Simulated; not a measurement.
**BP (F-43m): modes against uniaxial strain along [001]**

Aim: how do the optical modes of BP (F-43m) shift and split under this strain?

Calculated with an electronic-structure code; DFT LDA, scalar-relativistic, plane waves, PAW; PAW set soft_1.

## 1. The structure

It takes space group F-43m (No. 216, cubic). Conventional cell: a = 4.538 Å, b = 4.538 Å, c = 4.538 Å, α = 90.00°, β = 90.00°, γ = 90.00°. B has 4 P at 1.97 Å nearest. Nearest to P lie 4 B at 1.97 Å. Farther neighbours are not listed.

## 2. Relaxation

The cell and atoms are relaxed, since residual forces and stress would shift the frequencies.

input.yaml reads:

```yaml
crystal:
  lattice:
    - [0.0, 2.269, 2.269]
    - [2.269, 0.0, 2.269]
    - [2.269, 2.269, 0.0]
  atoms:
    - { symbol: B, position: [0.0, 0.0, 0.0] }
    - { symbol: P, position: [0.75, 0.75, 0.75] }
kpoints:
  mp_grid: { grid: [10, 10, 10] }
hamiltonian:
  xc: lda
  pseudopotentials: { kind: paw, paw: { folder: soft_1 }, xc_functional: pbe }
scf:
  occupations: { method: gaussian, width: 0.02 }
output:
  forces: true
  stress: true
  eigenvalues: true
  write_density: true
  write_potential: true
  elf: true
  volumetric_format: npy
relax:
  adjacent_minimum: "off"
  f_tol: 0.005
  max_steps: 80
  cell: { stress_tol: 0.05 }
```

Started as:

```
dft run input.yaml --threads 4 --pin off --max-ram 10240MiB --backend cpu --events-out ev --progress --plain --runs-dir out
```

Numbers of over 12 decimals in the logs are rounded to 6 here.

Output:

```text
Engine: dft, aarch64-unknown-linux-gnu
Pseudopotentials: kind: paw
Pseudopotential: B, paw, valence charge 3, recommended cutoff 420 eV (normal), soft_1/B.paw
Pseudopotential: P, paw, valence charge 5, recommended cutoff 420 eV (normal), soft_1/P.paw
Functional definition: SPW92
  exchange = slater_x
  correlation = pw_c
Crystal: 2 atoms, lattice volume = 23.363 Å³
Basis set: ecut = 420 eV, 459 PW (Γ)
Bands: 8, of which v1, the nominal top of the filled ones, is band 4 counted from 1 (3 counted from 0)
Symmetry: 24 space group operations
Space group: F-43m (ITA 216), of the structure as read, at distance tolerance 2.9e-5 Å
k-points: 47 of 1000 (time reversal used)
Non-local potential: B, projectors of the file, l = 0: 2, l = 1: 2, l = 2: 1
Non-local potential: P, projectors of the file, l = 0: 2, l = 1: 2, l = 2: 1
PAW form: soft (Blöchl's): semilocal exchange-correlation on the pseudo side does not see the compensation charge
PAW frozen core: B, regenerated for the run's functional, and the local potential with it (the file was generated under x = pbe(κ = 0.804, μ = 0.219515), c = pbe(β = 0.066725))
PAW frozen core: P, regenerated for the run's functional, and the local potential with it (the file was generated under x = pbe(κ = 0.804, μ = 0.219515), c = pbe(β = 0.066725))
PAW one-centre angular grid: B, 110 points (default); XC on 64 Gauss nodes
PAW one-centre angular grid: P, 110 points (default); XC on 64 Gauss nodes
Initial density: superposition of atomic densities (chi_scale 0.1, normalization cell, long waves kept (reshape's long-wave potential 0.00 eV rms))
Initial wavefunctions: pseudopotential atomic-orbital guess
Functional: x = slater, c = lda
SCF iter   1: F=—  HF=-877.401919 eV  |F-HF|=—  |Δ(HF+E_count)|=         —  Δρ=9.12e-2  dr2=2.19e0  ethr=3.10e-3  ⟨swp⟩=6.3  Hψ=3578  notcnv=0
preconditioner: auto → none  [insulator: Δε(μ)=1.983 eV  Ē_g=12.873 eV  σ=0.020 eV  W_gap=1.00  n_scr=0 (ndim 8)  ℏωp=21.7 eV  f_vac=0.000  D(μ)=0.00/eV (n_scr^D=0)  ε∞_Penn≈3.8]
SCF iter   2: F=—  HF=-876.680554 eV  |F-HF|=—  |Δ(HF+E_count)|=   7.21e-1  Δρ=2.93e-2  dr2=1.56e-1  ethr=3.10e-3  ⟨swp⟩=2.9  Hψ=1155  notcnv=0
SCF iter   3: F=—  HF=-876.630547 eV  |F-HF|=—  |Δ(HF+E_count)|=   5.00e-2  Δρ=1.12e-2  dr2=1.87e-2  ethr=1.95e-3  ⟨swp⟩=3.0  Hψ=752  notcnv=0
SCF iter   4: F=—  HF=-876.625106 eV  |F-HF|=—  |Δ(HF+E_count)|=   5.44e-3  Δρ=1.56e-3  dr2=2.72e-4  ethr=2.34e-4  ⟨swp⟩=3.0  Hψ=753  notcnv=0
SCF iter   5: F=—  HF=-876.625050 eV  |F-HF|=—  |Δ(HF+E_count)|=   5.59e-5  Δρ=6.20e-5  dr2=3.26e-7  ethr=3.40e-6  ⟨swp⟩=2.9  Hψ=608  notcnv=0
SCF iter   6: F=—  HF=-876.625050 eV  |F-HF|=—  |Δ(HF+E_count)|=   3.45e-7  Δρ=1.24e-5  dr2=1.66e-8  ethr=1.25e-9  ⟨swp⟩=11.0  Hψ=2952  notcnv=0
SCF iter   7: F=-876.625050 eV  HF=-876.625050 eV  |F-HF|=6.01e-11  |Δ(HF+E_count)|=   3.02e-9  Δρ=6.44e-7  dr2=1.03e-10  ethr=2.07e-10  ⟨swp⟩=5.7  Hψ=1857  notcnv=0
SCF 1 converged in 7 iterations: F = -876.625050 eV  dr2 = 1.03e-10
  greatest PAW one-centre occupation: 0.761 electrons in one spin orbital (limit 2), on the P atom at site 1 (counted from 0), in its partial waves of l = 0
relax step   1: F+E_penalty+E_count = -876.62505011 eV  Δ(F+E_penalty+E_count) = +0.000e0 eV  max|allowed force component| = 2.776e-16 eV/Å  Δτ_max = 0.0000 Å  P = -5.214 GPa  Ω = 23.363 Å³  (7 SCF iters, dr2 threshold 1.00e-7 eV, accepted)
Crystal: 2 atoms, lattice volume = 22.958 Å³
Initial density: handed on by an earlier stage of this run
Initial wavefunctions: those handed on with the density
iter 1 solved again at ethr=4.09e-5 eV; its pass at ethr=3.10e-3 eV (dr2=3.28e-3 eV) is discarded
SCF iter   1: F=—  HF=-876.636146 eV  |F-HF|=—  |Δ(HF+E_count)|=         —  Δρ=3.26e-3  dr2=3.27e-3  ethr=4.09e-5  ⟨swp⟩=2.0  Hψ=3751  notcnv=0
preconditioner: auto → none  [insulator: Δε(μ)=1.194 eV  Ē_g=12.836 eV  σ=0.020 eV  W_gap=1.00  n_scr=0 (ndim 8)  ℏωp=21.9 eV  f_vac=0.000  D(μ)=0.00/eV (n_scr^D=0)  ε∞_Penn≈3.9]
SCF iter   2: F=—  HF=-876.635015 eV  |F-HF|=—  |Δ(HF+E_count)|=   1.13e-3  Δρ=7.51e-4  dr2=1.54e-4  ethr=4.09e-5  ⟨swp⟩=3.2  Hψ=751  notcnv=0
SCF iter   3: F=—  HF=-876.634955 eV  |F-HF|=—  |Δ(HF+E_count)|=   5.96e-5  Δρ=2.34e-4  dr2=1.44e-5  ethr=1.93e-6  ⟨swp⟩=2.0  Hψ=566  notcnv=0
SCF iter   4: F=—  HF=-876.634950 eV  |F-HF|=—  |Δ(HF+E_count)|=   5.33e-6  Δρ=4.12e-5  dr2=2.08e-7  ethr=1.80e-7  ⟨swp⟩=2.0  Hψ=564  notcnv=0
SCF iter   5: F=-876.634950 eV  HF=-876.634950 eV  |F-HF|=1.56e-11  |Δ(HF+E_count)|=   4.12e-8  Δρ=1.43e-6  dr2=1.90e-10  ethr=2.50e-9  ⟨swp⟩=9.6  Hψ=2631  notcnv=0
SCF 2 converged in 5 iterations: F = -876.634950 eV  dr2 = 1.90e-10
  greatest PAW one-centre occupation: 0.762 electrons in one spin orbital (limit 2), on the P atom at site 1 (counted from 0), in its partial waves of l = 0
relax step   2: F+E_penalty+E_count = -876.63494985 eV  Δ(F+E_penalty+E_count) = -9.900e-3 eV  max|allowed force component| = 7.864e-17 eV/Å  Δτ_max = 0.0000 Å  P = -2.378 GPa  Ω = 22.958 Å³  energy of the carried Pulay correction = +2.401e-4 eV  (5 SCF iters, dr2 threshold 2.00e-7 eV, accepted)
Crystal: 2 atoms, lattice volume = 22.628 Å³
iter 1 solved again at ethr=2.84e-5 eV; its pass at ethr=3.10e-3 eV (dr2=2.27e-3 eV) is discarded
SCF iter   1: F=—  HF=-876.638342 eV  |F-HF|=—  |Δ(HF+E_count)|=         —  Δρ=2.75e-3  dr2=2.27e-3  ethr=2.84e-5  ⟨swp⟩=2.0  Hψ=3729  notcnv=0
preconditioner: auto → none  [insulator: Δε(μ)=1.173 eV  Ē_g=12.945 eV  σ=0.020 eV  W_gap=1.00  n_scr=0 (ndim 8)  ℏωp=22.1 eV  f_vac=0.000  D(μ)=0.00/eV (n_scr^D=0)  ε∞_Penn≈3.9]
SCF iter   2: F=—  HF=-876.637552 eV  |F-HF|=—  |Δ(HF+E_count)|=   7.89e-4  Δρ=6.22e-4  dr2=1.04e-4  ethr=2.84e-5  ⟨swp⟩=2.9  Hψ=734  notcnv=0
SCF iter   3: F=—  HF=-876.637514 eV  |F-HF|=—  |Δ(HF+E_count)|=   3.85e-5  Δρ=1.94e-4  dr2=9.56e-6  ethr=1.30e-6  ⟨swp⟩=2.0  Hψ=566  notcnv=0
SCF iter   4: F=-876.637510 eV  HF=-876.637510 eV  |F-HF|=3.47e-8  |Δ(HF+E_count)|=   3.54e-6  Δρ=3.44e-5  dr2=1.41e-7  ethr=2.50e-9  ⟨swp⟩=8.9  Hψ=2958  notcnv=0
SCF 3 converged in 4 iterations: F = -876.637510 eV  dr2 = 1.41e-7
  greatest PAW one-centre occupation: 0.763 electrons in one spin orbital (limit 2), on the P atom at site 1 (counted from 0), in its partial waves of l = 0
relax step   3: F+E_penalty+E_count = -876.63751043 eV  Δ(F+E_penalty+E_count) = -2.561e-3 eV  max|allowed force component| = 8.789e-17 eV/Å  Δτ_max = 0.0000 Å  P = +0.109 GPa  Ω = 22.628 Å³  energy of the carried Pulay correction = +4.381e-4 eV  (4 SCF iters, dr2 threshold 2.00e-7 eV, accepted)
[...]
relax step   4: F+E_penalty+E_count = -876.63750676 eV  Δ(F+E_penalty+E_count) = +3.672e-6 eV  max|allowed force component| = 6.014e-17 eV/Å  Δτ_max = 0.0000 Å  P = +0.002 GPa  Ω = 22.642 Å³  energy of the carried Pulay correction = +4.298e-4 eV  (3 SCF iters, dr2 threshold 2.95e-8 eV, accepted)
Initial wavefunctions: pseudopotential atomic-orbital guess (no wavefunctions were taken with the density)
iter 1 solved again at ethr=1.74e-6 eV; its pass at ethr=3.10e-3 eV (dr2=1.39e-4 eV) is discarded
SCF iter   1: F=—  HF=-876.637130 eV  |F-HF|=—  |Δ(HF+E_count)|=         —  Δρ=5.27e-5  dr2=8.27e-8  ethr=1.74e-6  ⟨swp⟩=2.4  Hψ=4622  notcnv=0
eigensolver tolerance schedule: the retry pair's looser diagonalisation over-reported the residual by 1683.38 of it (diagonalisation noise at 17.54 of the residual, at the tolerance the schedule requests for it); recorded, not acted on — ethr = c·dr2/N_el stays at c = 1.0e-1
preconditioner: auto → none  [insulator: Δε(μ)=1.150 eV  Ē_g=12.936 eV  σ=0.020 eV  W_gap=1.00  n_scr=0 (ndim 8)  ℏωp=22.1 eV  f_vac=0.000  D(μ)=0.00/eV (n_scr^D=0)  ε∞_Penn≈3.9]
SCF iter   2: F=—  HF=-876.637130 eV  |F-HF|=—  |Δ(HF+E_count)|=   4.77e-7  Δρ=2.62e-5  dr2=1.69e-8  ethr=1.03e-9  ⟨swp⟩=2.7  Hψ=619  notcnv=0
SCF iter   3: F=—  HF=-876.637130 eV  |F-HF|=—  |Δ(HF+E_count)|=   3.41e-8  Δρ=2.39e-6  dr2=2.76e-10  ethr=2.12e-10  ⟨swp⟩=1.9  Hψ=504  notcnv=0
SCF iter   4: F=—  HF=-876.637130 eV  |F-HF|=—  |Δ(HF+E_count)|=  2.68e-10  Δρ=4.68e-7  dr2=3.23e-11  ethr=1.00e-12  ⟨swp⟩=7.6  Hψ=2110  notcnv=0
SCF iter   5: F=-876.637130 eV  HF=-876.637130 eV  |F-HF|=4.55e-13  |Δ(HF+E_count)|=  5.91e-12  Δρ=1.06e-7  dr2=1.08e-12  ethr=1.00e-12  ⟨swp⟩=5.8  Hψ=1373  notcnv=0
SCF 5 converged in 5 iterations: F = -876.637130 eV  dr2 = 1.08e-12
relax step   5: F+E_penalty+E_count = -876.63713030 eV  Δ(F+E_penalty+E_count) = +3.765e-4 eV  max|allowed force component| = 1.342e-16 eV/Å  Δτ_max = 0.0000 Å  P = -0.026 GPa  Ω = 22.642 Å³  stress off target by 2.55e-2 GPa  SCF on the basis re-selected at this cell (its energy is not comparable with the rows above)  (5 SCF iters)
basis re-selected at this cell: Δ(F+E_penalty+E_count) = +3.765e-4 eV, ΔP = -0.027 GPa vs the last step (what re-selecting the basis moved, of the pressure what is left beyond the Pulay correction that the steps carried, after the strain that the cell walked since its last selection, with what the two solves' SCF thresholds leave and, on support functions, any second-order correction that the steps lacked; it is no m [...]
SCF converged after 5 iterations
Free energy (F): -876.637130 eV
Harris-Foulkes:  -876.637130 eV  (|F-HF|=4.55e-13)
Internal energy: -876.637130 eV  (E = F + TS)
E sigma→0 (E₀):  -876.637130 eV
Fermi energy:    10.038577 eV
--- Per-component energies (eV) ---
  E_band       = 23.045359
  E_kinetic    = 122.410790
  E_local      = -61.177032  (includes V_loc(G=0)·N_el)
  E_nonlocal   = 41.765026
  E_hartree    = 16.689528
  E_xc         = -106.570328
  E_vxc        = -102.018176  (∫ρ·V_xc dr)
  E_paw        = -601.427641  (= ΣΔE_a)
  E_vpaw       = -11.314315  (= ΣTr[D̂ρ^β])
  E_aug_tail   = 0.000009  (compensation charges beyond the density's cutoff)
  E_ewald      = -288.490668
  E_core_change = 0.163186  (= ΣΔE_core)
  E_smearing   = -0.000000  (= −TS)
  E_closure    = 0.000000  (closes the sum)
  Σ components = -876.637130   (vs F -876.637130, Δ=0.00e0)
--- Forces (eV/Å), atoms counted from 1 ---
  atom   1  B     -0.00000000    -0.00000000     0.00000000
  atom   2  P      0.00000000     0.00000000     0.00000000
  max |Σ_I F_I| component: 1.20e-16 eV/Å
--- Stress (GPa, compression-positive) ---
       -0.025503       0.000000       0.000000
        0.000000      -0.025503       0.000000
        0.000000       0.000000      -0.025503
  P = ⅓ Tr σ = -0.0255 GPa (-0.255 kbar)
--- Band table (eV; the first three rows and the last of 47) ---
  k-point 0: bands = ["-6.2095", "9.4637", "9.4637", "9.4637", "12.8892", "12.8892", "12.8892", "17.2871"]
  k-point 1: bands = ["-6.0250", "8.1507", "9.1628", "9.1628", "13.3048", "13.3048", "13.3419", "17.7647"]
  k-point 2: bands = ["-5.4780", "5.7737", "8.5939", "8.5939", "13.5914", "14.0282", "14.0282", "18.7873"]
  k-point 46: bands = ["-0.9458", "1.3224", "3.7537", "3.9121", "14.0019", "14.8545", "17.8330", "18.2268"]
--- Relaxed structure (4 steps of the walk, 4 accepted, 1 SCFs on fresh bases) ---
  F+E_penalty+E_count = -876.63713030 eV   max|allowed force component| = 1.342e-16 eV/Å   (the final SCF, on the basis selected at the relaxed cell)
  cell:  # Å, volume = 22.6422 Å³
    - [0, 2.245411, 2.245411]
    - [2.245411, 0, 2.245411]
    - [2.245411, 2.245411, 0]
  atoms:
    - { symbol: B, position: [0, 0, 0] }
    - { symbol: P, position: [0.750000, 0.750000, 0.750000] }
```

The job ended after 1.9 s (4 threads of Arm Neoverse V2, shared host; peak memory 0.27 GiB).

The steps of the relaxation:

| step | energy less that of the first step (eV) | largest force component (eV/Å) | pressure (GPa) | volume (Å³) |
| --- | --- | --- | --- | --- |
| 1 | 0.0000 | 0.0000 | -5.21 | 23.36 |
| 2 | -0.0099 | 0.0000 | -2.38 | 22.96 |
| 3 | -0.0125 | 0.0000 | 0.11 | 22.63 |
| 4 | -0.0125 | 0.0000 | 0.00 | 22.64 |
| 5* | -0.0121 | 0.0000 | -0.03 | 22.64 |

Relaxation steps marked * repeat the geometry before them on a plane-wave basis chosen anew for their cell, so energy and pressure can jump there.

The run keeps the 24 symmetry operations that it works with, so distortions that break them were not tested.

| conventional cell, symmetrised | before | after | change |
| --- | --- | --- | --- |
| a (Å) | 4.538 | 4.491 | -1.0 % |
| b (Å) | 4.538 | 4.491 | -1.0 % |
| c (Å) | 4.538 | 4.491 | -1.0 % |
| volume (Å³/atom) | 11.68 | 11.32 | -3.1 % |

Final coordinates:

```xyz
2
Lattice="0.0000 2.2454 2.2454 2.2454 0.0000 2.2454 2.2454 2.2454 0.0000" Properties=species:S:1:pos:R:3 pbc="T T T"
B     0.0000    0.0000    0.0000
P     3.3681    3.3681    3.3681
```

This step gave:

- pressure: -0.02550 GPa
- gap on the k-mesh: 1.150 eV
- volume per atom: 11.32 Å³

Valence density in the ac plane of a cell with a along [110], b along [-110] and c along [001] of the cube at fractional y = 0.000, with atoms of B and P within 0.2 Å of it. It is the smooth field of the valence electrons, not physical close to the nuclei.

Ten even steps from '0' (0.05 e/Å³) to '9' (0.87 e/Å³), each cell a mean:
```
664211357664211357
642000135642000135
321000013321000013
110000001110000001
000000000000000000
000122100000122100
002465310002465310
014656521014656521
236513652236513652
569835985569835985
799978998799978998
587545687587545687
```
Columns run along a (6.4 Å), rows up along c (4.5 Å), edges of the conventional cell, whose origin can differ from the input's. Atoms in or near the plane, at fractional coordinates: B at (0.50, 0.00), B at (0.00, 0.00), P at (0.75, 0.25), P at (0.25, 0.25).

ELF in the ac plane of a cell with a along [110], b along [-110] and c along [001] of the cube at fractional y = 0.000, with atoms of B and P within 0.2 Å of it. It is the smooth field of the valence electrons, not physical close to the nuclei.

Ten even steps from '0' (0.02) to '9' (0.93), each cell a mean:
```
135423541135423541
553100245553100245
541000135541000135
210000012210000012
000010000000010000
001343200001343200
013676520013676520
135433542135433542
467200575467200575
689613897689613897
489967996489967996
048867871048867871
```
Columns run along a (6.4 Å), rows up along c (4.5 Å), edges of the conventional cell, whose origin can differ from the input's. Atoms in or near the plane, at fractional coordinates: B at (0.50, 0.00), B at (0.00, 0.00), P at (0.75, 0.25), P at (0.25, 0.25).

Electrostatic potential energy in the ac plane of a cell with a along [110], b along [-110] and c along [001] of the cube at fractional y = 0.000, with atoms of B and P within 0.2 Å of it. With pseudopotentials it is smooth inside the atoms' cores, unlike the true potential.

Ten even steps from '_' (-40 eV) to '@' (13 eV), each cell a mean:
```
..--%%@@@@@@@@**::..--%%@@@@@@@@**::
++##@@@@@@@@@@%%**++##@@@@@@@@@@%%**
@@@@@@@@@@@@@@@@@@@@@@@@@@@@@@@@@@@@
@@@@@@@@@@@@@@@@@@@@@@@@@@@@@@@@@@@@
@@@@@@@@@@@@@@@@@@@@@@@@@@@@@@@@@@@@
@@@@@@@@@@@@@@@@@@@@@@@@@@@@@@@@@@@@
@@@@%%##****%%@@@@@@@@%%##****%%@@@@
@@@@##::__..++%%@@@@@@##::__..++%%@@
@@%%++______::##@@@@%%++______::##@@
%%%%++..____--##%%%%%%++..____--##%%
--++##++::--**##==--++##++::--**##==
..--##%%%%%%%%++....--##%%%%%%%%++..
```
Columns run along a (6.4 Å; values clipped at the 3rd and 97th percentile), rows up along c (4.5 Å), edges of the conventional cell, whose origin can differ from the input's. Atoms in or near the plane, at fractional coordinates: B at (0.50, 0.00), B at (0.00, 0.00), P at (0.75, 0.25), P at (0.25, 0.25).

In this step the volume went from 11.68 to 11.32 Å³/atom.

## 3. Tight relaxation

Phonons need small forces and stress, so the relaxation is finished with tight tolerances on 12×12×12 k points.

input.yaml reads:

```yaml
crystal:
  lattice:
    - [0.0, 2.2454114655, 2.2454114655]
    - [2.2454114655, 0.0, 2.2454114655]
    - [2.2454114655, 2.2454114655, 0.0]
  atoms:
    - { symbol: B, position: [0.0, 0.0, 0.0] }
    - { symbol: P, position: [0.75, 0.75, 0.75] }
kpoints:
  mp_grid: { grid: [12, 12, 12] }
hamiltonian:
  xc: lda
  pseudopotentials: { kind: paw, paw: { folder: soft_1 }, xc_functional: pbe }
scf:
  occupations: { method: fixed }
output:
  forces: true
  stress: true
  eigenvalues: true
relax:
  adjacent_minimum: "off"
  f_tol: 0.001
  max_steps: 60
  cell: { stress_tol: 0.01 }
```

Output:

```text
[...]
Crystal: 2 atoms, lattice volume = 22.642 Å³
Basis set: ecut = 420 eV, 459 PW (Γ)
Bands: 8, of which v1, the nominal top of the filled ones, is band 4 counted from 1 (3 counted from 0)
Symmetry: 24 space group operations
[...]
k-points: 72 of 1728 (time reversal used)
[...]
P = ⅓ Tr σ = 0.0001 GPa (0.001 kbar)
--- Band table (eV; the first three rows and the last of 72) ---
[...]
--- Relaxed structure (3 steps of the walk, 3 accepted, 1 SCFs on fresh bases) ---
[...]
cell:  # Å, volume = 22.6385 Å³
    - [0, 2.245291, 2.245291]
    - [2.245291, 0, 2.245291]
    - [2.245291, 2.245291, 0]
  atoms:
    - { symbol: B, position: [0, 0, 0] }
    - { symbol: P, position: [0.750000, 0.750000, 0.750000] }
[key lines of the parts left out:]
SCF converged after 5 iterations
Free energy (F): -876.637424 eV
Fermi energy:    9.465797 eV
```

Wall time 1.8 s (4 threads); peak memory 0.28 GiB.

Little changed from the start: no atom moved by 0.005 Å and no cell edge by 0.1 %.

This step gave:

| Property | Result |
| --- | --- |
| pressure | 6.79e-5 GPa |
| gap on the k-mesh | 1.144 eV |

The forces vanish by symmetry and the pressure is 0.000 GPa, within the tolerances set. The cell now holds 11.32 Å³/atom.

[end of part 1 of 3]

[Logs are printed without paths, hosts, clocks, repeated set-up lines and the standing remarks that a program may print on its own settings, such as how far it seeks lower states.]

[Hosts, paths, dates, database ids (printed as entryN), source tags and the programs' standing remarks are cut or masked in the printed files.]
